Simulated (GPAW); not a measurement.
**Energy-loss spectra of CdSe at finite momentum**

What would EELS show for CdSe at finite q?

Program: GPAW 26.7.0. Level of theory: DFT, LDA, plane-wave PAW (GPAW data sets), scalar-relativistic, RPA, finite momentum transfer. Results are calculated unless marked as measured.

### 1. The starting structure

The structure is cubic, space group F-43m (No. 216). Conventional cell: a = 6.141 Å, b = 6.141 Å, c = 6.141 Å, α = 90.00°, β = 90.00°, γ = 90.00°. Nearest to Cd lie 4 Se at 2.66 Å. Nearest to Se lie 4 Cd at 2.66 Å. Farther neighbours and most contacts between anions are not listed.

As a file:

```cif
data_structure
_symmetry_space_group_name_H-M 'P 1'
_symmetry_Int_Tables_number 1
_cell_length_a 4.3420
_cell_length_b 4.3420
_cell_length_c 4.3420
_cell_angle_alpha 60.000
_cell_angle_beta 60.000
_cell_angle_gamma 60.000
_cell_volume 57.88
loop_
_atom_site_label
_atom_site_type_symbol
_atom_site_fract_x
_atom_site_fract_y
_atom_site_fract_z
_atom_site_occupancy
Cd1 Cd 0.00000 0.00000 0.00000 1
Se2 Se 0.25000 0.25000 0.25000 1
```

### 2. Ground state

First the ground state: is it a metal or has it a gap?

This step: DFT, LDA, plane-wave PAW (GPAW data sets), scalar-relativistic, ground state (GPAW 26.7.0).

Input file gs.py:

```python
from ase import Atoms
from ase.dft.bandgap import bandgap
from gpaw import GPAW, PW, FermiDirac

atoms = Atoms(['Cd', 'Se'],
              cell=[[0.000000000000, 3.070271198600, 3.070271198600],
                    [3.070271198600, 0.000000000000, 3.070271198600],
                    [3.070271198600, 3.070271198600, 0.000000000000]],
              scaled_positions=[[0.000000000000, 0.000000000000, 0.000000000000],
                                [0.250000000000, 0.250000000000, 0.250000000000]],
              pbc=[True, True, True])
atoms.calc = GPAW(mode=PW(500), xc='LDA', kpts={'size': (6, 6, 6), 'gamma': True},
                  occupations=FermiDirac(0.05), maxiter=150, txt='gs.txt')
print('energy (eV)', atoms.get_potential_energy())
print('Fermi level (eV)', atoms.calc.get_fermi_level())
print('valence electrons', atoms.calc.get_number_of_electrons())
print('gap (eV)', bandgap(atoms.calc, output=None)[0])
print('direct gap (eV)', bandgap(atoms.calc, direct=True, output=None)[0])
atoms.calc.write('gs.gpw')
```

Command:

```
$ OMP_NUM_THREADS=1 python gs.py
```

Numbers of over 12 decimals in the logs are rounded to 6 here.

The log of the run:

```text
__  _  _
 | _ |_)|_||  |
 |__||  | ||/\| - 26.7.0

Versions:
  Python: 3.12.14
  ASE:    3.29.0
  Numpy:  2.5.5
  Scipy:  1.18.1
  Libxc:  7.0.0

Input parameters:
  mode=PW(ecut=500.0),
  kpts=MonkhorstPack(size=(6, 6, 6), gamma=True),
  maxiter=150,
  occupations=Occupations(name='fermi-dirac', width=0.05, fixmagmom=False),
  xc=XC(name='LDA')

Diagonalizing LCAO Hamiltonian
Converting LCAO to pw mode

            Se
[...]
|          1 |        -4.778 |     2.000 |
|          2 |        -4.778 |     2.000 |
[...]
|         11 |         8.798 |     0.000 |
|         12 |         8.798 |     0.000 |

Gap: 0.267 eV
Transition (v -> c):
  (s=0, k=0, n=8, [0.00, 0.00, 0.00]) -> (s=0, k=0, n=9, [0.00, 0.00, 0.00])
No difference between direct/indirect transitions

--- standard output ---
energy (eV) -6.917563
Fermi level (eV) 3.189118
valence electrons 18.0
gap (eV) 0.266928
direct gap (eV) 0.266928
[key lines of the parts left out:]
Converged in 9 steps
Free energy:      -6.917773
dipole moment: (-23.587708, -23.587708, -23.587708)  # |e|*Ang
```

Elapsed: 5.5 s, on 1 thread of Arm Neoverse V2, shared host; peak memory 0.14 GiB.

Read-outs, printed or worked out from the files:

```
energy                 : -6.918 eV
Fermi energy           : 3.189 eV
gap on the k-mesh      : 0.2669 eV
direct gap on the mesh : 0.2669 eV
electrons              : 18
```

There is a gap, 0.27 eV on this mesh (points off the mesh can give less).

### 3. Bands for the response

The response needs many more empty bands than the density does.

This step: DFT, LDA, plane-wave PAW (GPAW data sets), scalar-relativistic, bands at fixed density (GPAW 26.7.0).

Input file nscf.py:

```python
from ase.dft.bandgap import bandgap
from gpaw import GPAW, FermiDirac

calc = GPAW('gs.gpw').fixed_density(kpts={'size': (16, 16, 16), 'gamma': True}, nbands=44, convergence={'bands': 38},
                                    occupations=FermiDirac(0.001), txt='nscf.txt')
print('gap (eV)', bandgap(calc, output=None)[0])
print('direct gap (eV)', bandgap(calc, direct=True, output=None)[0])
print('top band over the Fermi level (eV)', min(calc.get_eigenvalues(kpt=k)[37] for k in range(len(calc.get_ibz_k_points()))) - calc.get_fermi_level())
calc.write('full.gpw', mode='all')
```

Command:

```
$ OMP_NUM_THREADS=1 python nscf.py
```

The log of the run:

```text
Diagonalizing LCAO Hamiltonian
Converting LCAO to pw mode
convergence criteria:
- Maximum integral of absolute [eigenst]ate change: 4e-08 eV^2 / valence electron
maximum number of iterations: 150

SCF iterations
|iter     |      energy | eigst |  dens |
|iter:   1||             | +3.65 |       |
|iter:   2||             | +2.18 |       |
|iter:   3||             | +1.22 |       |
[...]
|iter:  14||             | -6.69 |       |
|iter:  15||             | -7.18 |       |
|iter:  16||             | -7.62c|       |
SCF steps: 16
  __  _  _
 | _ |_)|_||  |
 |__||  | ||/\| - 26.7.0

Versions:
  Python: 3.12.14
  ASE:    3.29.0
  Numpy:  2.5.5
  Scipy:  1.18.1
  Libxc:  7.0.0

Input parameters:
  mode=PW(ecut=500.0),
  convergence={'bands': 38},
  gpts=array([24, 24, 24]),
  kpts=MonkhorstPack(size=(16, 16, 16), gamma=True),
  maxiter=150,
  nbands=44,
  occupations=Occupations(name='fermi-dirac', width=0.001, fixmagmom=False),
  parallel={},
  xc=XC(name='LDA')

--- standard output ---
gap (eV) 0.266928
direct gap (eV) 0.266928
top band over the Fermi level (eV) 30.920198
```

Wall time 3.6 min (1 thread); peak memory 0.34 GiB.

### 4. Loss at finite momentum

At finite momentum transfer the loss function −Im 1/ε shows plasmons and single-particle transitions.

This step: DFT, LDA, plane-wave PAW (GPAW data sets), scalar-relativistic, RPA, finite momentum transfer (GPAW 26.7.0).

Input file eels.py:

```python
import numpy as np
from gpaw.response.df import DielectricFunction

df = DielectricFunction('full.gpw', frequencies={'type': 'nonlinear', 'domega0': 0.03, 'omega2': 8},
                        ecut=30,
                        eta=0.2,
                        nbands=38,
                        txt='df.txt')
for i, q_c in enumerate([[0.0000000000, 0.0625000000, 0.0000000000], [0.0000000000, 0.1250000000, 0.0000000000], [0.0000000000, 0.1875000000, 0.0000000000], [0.0000000000, 0.3750000000, 0.0000000000], [0.0000000000, 0.5000000000, 0.0000000000]]):
    df.get_eels_spectrum(xc='RPA', q_c=np.array(q_c), filename=f'eels_{i}.csv')
```

Command:

```
$ OMP_NUM_THREADS=1 python eels.py
```

The log of the run:

```text
Using integrator: PointIntegrator
NonLinearFrequencyDescriptor(from 0.000 to 47.253 eV, 458 points)
Nonperiodic BCs:  [False False False]
Using integrator: PointIntegrator
NonLinearFrequencyDescriptor(from 0.000 to 47.253 eV, 458 points)
Nonperiodic BCs:  [False False False]

Calculating chi0 body with:
    Ground state adapter containing:
    Number of spins: 1
    Number of kpoints: 4096
    Number of irreducible kpoints: 145
    Number of completely occupied states: 9
    Number of partially occupied states: 9

    Linear response parametrization:
    q_c: [0.0, 0.0625, 0.0]
    Number of frequency points: 458
    Planewave cutoff: 30.0
    Number of bands: 38
    Number of planewaves: 18
    Broadening (eta): 0.2

Integrating chi0 body.

Symmetries of q_c:
    Direct symmetries (Uq -> q): 6
    Indirect symmetries (TUq -> q): 0
In total 6 allowed symmetries.

816 groups of equivalent kpoints. 80.078125% reduction.

Integral kind: spectral function
```

Elapsed: 3.6 min, on 1 thread; peak memory 0.25 GiB.

Read-outs, printed or worked out from the files:

- centre of weight of the strongest loss peak in the window: 14.94 eV

The loss function −Im 1/ε(q,E) has structure finer than the step of the table below, so its rows give means over 2 eV, whole bins alone (the curve runs from 0 to 29.9 eV). Peaks (eV: height): q = 0.11 Å⁻¹ 12.5: 1.24, 14.9: 1.34, 20.8: 0.840; q = 0.22 Å⁻¹ 12.4: 1.20, 14.9: 1.30, 20.8: 0.841; q = 0.33 Å⁻¹ 12.4: 1.11, 14.9: 1.21; q = 0.66 Å⁻¹ 11.9: 0.785, 17.7: 1.08; q = 0.89 Å⁻¹ 11.8: 0.578, 17.8: 0.963.

The momentum lies along (0.58, -0.58, 0.58); sum at mesh points, not converged in k. Loss function −Im 1/ε(q,E) against energy loss; means over each step:

```
energy loss (eV)  q = 0.11 Å⁻¹  q = 0.22 Å⁻¹  q = 0.33 Å⁻¹  q = 0.66 Å⁻¹  q = 0.89 Å⁻¹
               2        0.0463        0.0391        0.0281       0.00788       0.00577
               4         0.111         0.107        0.0992        0.0494        0.0293
               6         0.184         0.180         0.174         0.151         0.120
               8         0.274         0.270         0.262         0.221         0.189
              10         0.649         0.626         0.591         0.441         0.333
              12          1.06          1.02         0.958         0.710         0.525
              14          1.16          1.12          1.05         0.722         0.532
              16          1.11          1.10          1.10         0.976         0.806
              18         0.868         0.887         0.916         0.994         0.892
              20         0.738         0.744         0.752         0.792         0.801
              22         0.713         0.723         0.736         0.771         0.790
              24         0.642         0.647         0.651         0.673         0.712
              26         0.517         0.504         0.494         0.506         0.549
              28         0.483         0.472         0.458         0.450         0.472
```

### 5. A changed input

In this try the input is made faulty on purpose, to show what that does.

Input file eels.py:

```python
import numpy as np
from gpaw.response.df import DielectricFunction

df = DielectricFunction('full.gpw', frequencies={'type': 'nonlinear', 'domega0': 0.03, 'omega2': 8},
                        ecut=30,
                        eta=0.2,
                        nbands=38,
                        txt='df.txt')
for i, q_c in enumerate([[0.0137000000, 0.0000000000, 0.0000000000]]):
    df.get_eels_spectrum(xc='RPA', q_c=np.array(q_c), filename=f'eels_{i}.csv')
```

Command:

```
$ OMP_NUM_THREADS=1 python eels.py
```

The log of the run:

```text
Using integrator: PointIntegrator
NonLinearFrequencyDescriptor(from 0.000 to 47.253 eV, 458 points)
Nonperiodic BCs:  [False False False]
Using integrator: PointIntegrator
NonLinearFrequencyDescriptor(from 0.000 to 47.253 eV, 458 points)
Nonperiodic BCs:  [False False False]

Calculating chi0 body with:
    Ground state adapter containing:
    Number of spins: 1
    Number of kpoints: 4096
    Number of irreducible kpoints: 145
    Number of completely occupied states: 9
    Number of partially occupied states: 9

    Linear response parametrization:
    q_c: [0.0137, 0.0, 0.0]
    Number of frequency points: 458
    Planewave cutoff: 30.0
    Number of bands: 38
    Number of planewaves: 15
    Broadening (eta): 0.2

Integrating chi0 body.

Symmetries of q_c:
    Direct symmetries (Uq -> q): 6
    Indirect symmetries (TUq -> q): 0
In total 6 allowed symmetries.

816 groups of equivalent kpoints. 80.078125% reduction.

Integral kind: spectral function

--- standard output ---
[traceback left out]
ValueError: Requested k-point is not on the grid. Please check that your q-points of interest are commensurate with the k-point grid.
```

It took 1.7 s on 1 thread; peak memory 0.23 GiB.

The input was rejected at the start.

The program's message: “ValueError: Requested k-point is not on the grid. Please check that your q-points of interest are commensurate with the k-point grid.”

The fault put into the input: a momentum transfer that is no difference of mesh points.

The base run's input doesn't have this fault.

### 6. Loss with ALDA

The adiabatic LDA kernel adds short-range exchange and correlation to the response; in crystals it binds no excitons.

This step: DFT, LDA, plane-wave PAW (GPAW data sets), scalar-relativistic, linear-response TDDFT with the ALDA kernel, finite momentum transfer (GPAW 26.7.0).

Input file eels.py:

```python
import numpy as np
from gpaw.response.df import DielectricFunction

df = DielectricFunction('full.gpw', frequencies={'type': 'nonlinear', 'domega0': 0.03, 'omega2': 8},
                        ecut=30,
                        eta=0.2,
                        nbands=38,
                        txt='df.txt')
for i, q_c in enumerate([[0.0000000000, 0.2500000000, 0.0000000000], [0.0000000000, 0.5000000000, 0.0000000000]]):
    df.get_eels_spectrum(xc='ALDA', q_c=np.array(q_c), filename=f'eels_{i}.csv')
```

Command:

```
$ OMP_NUM_THREADS=1 python eels.py
```

The log of the run:

```text
Using integrator: PointIntegrator
NonLinearFrequencyDescriptor(from 0.000 to 47.253 eV, 458 points)
Nonperiodic BCs:  [False False False]
Using integrator: PointIntegrator
NonLinearFrequencyDescriptor(from 0.000 to 47.253 eV, 458 points)
Nonperiodic BCs:  [False False False]

Calculating chi0 body with:
    Ground state adapter containing:
    Number of spins: 1
    Number of kpoints: 4096
    Number of irreducible kpoints: 145
    Number of completely occupied states: 9
    Number of partially occupied states: 9

    Linear response parametrization:
    q_c: [0.0, 0.25, 0.0]
    Number of frequency points: 458
    Planewave cutoff: 30.0
    Number of bands: 38
    Number of planewaves: 18
    Broadening (eta): 0.2

Integrating chi0 body.

Symmetries of q_c:
    Direct symmetries (Uq -> q): 6
    Indirect symmetries (TUq -> q): 0
In total 6 allowed symmetries.

816 groups of equivalent kpoints. 80.078125% reduction.

Integral kind: spectral function
```

Elapsed: 75 s, on 1 thread; peak memory 0.4 GiB.

Read-outs, printed or worked out from the files:

- centre of weight of the strongest loss peak in the window: 17.13 eV

The momentum lies along (0.58, -0.58, 0.58); sum at mesh points, not converged in k. Loss function −Im 1/ε(q,E) against energy loss; read off at these points:

```
energy loss (eV)  q = 0.44 Å⁻¹  q = 0.89 Å⁻¹
             0.0             0             0
             1.0       0.00388       0.00181
             2.0        0.0151       0.00545
             3.0        0.0422        0.0129
             4.0        0.0834        0.0292
             5.0         0.136        0.0781
             6.0         0.171         0.156
             7.0         0.204         0.161
             8.0         0.241         0.227
             9.0         0.401         0.272
            10.0         0.573         0.337
            11.0         0.613         0.559
            12.0         0.976         0.579
            12.2         0.979         0.547
            13.0         0.949         0.483
            14.0         0.863         0.560
            15.0          1.10         0.694
            16.0          1.16         0.895
            17.0          1.13         0.905
            17.5          1.18         0.999
            17.8          1.13          1.05
            18.0          1.05          1.02
            19.0         0.847         0.945
            20.0         0.808         0.873
            20.8         0.937         0.866
            21.0         0.937         0.874
            22.0         0.829         0.912
            23.0         0.740         0.782
            24.0         0.734         0.801
            25.0         0.608         0.687
            26.0         0.499         0.557
            27.0         0.493         0.515
            28.0         0.480         0.492
            29.0         0.480         0.470
```

The most distinct maxima of the loss function −Im 1/ε(q,E) (q = 0.44 Å⁻¹) lie at 12.2, 17.5 and 20.8 eV, the highest at 17.5 eV.

### 7. Summary of results

```
centre of weight of the strongest loss peak in the window (loss at finite momentum, q = 0.11 per Å) : 14.9 eV
centre of weight of the strongest loss peak in the window (loss with ALDA, q = 0.44 per Å)          : 17.1 eV
```

At q = 0.11 Å⁻¹ the loss function has distinct maxima near 12.5 eV, 14.8 eV, 17.4 eV and 20.8 eV. Heights and fine structure depend on the k-mesh and the broadening typed. The window ends at 30 eV, and stronger loss can lie above it. Excitons are missing, and the LDA gap sets the onset of loss too low as a rule.

[Machine, clock and banner lines and Python warnings are left out of the logs.]

[Logs are printed without paths, hosts, clocks, repeated set-up lines and the standing remarks that a program may print on its own settings, such as how far it seeks lower states.]

[Hosts, paths, dates, database ids (printed as entryN), source tags and the programs' standing remarks are cut or masked in the printed files.]
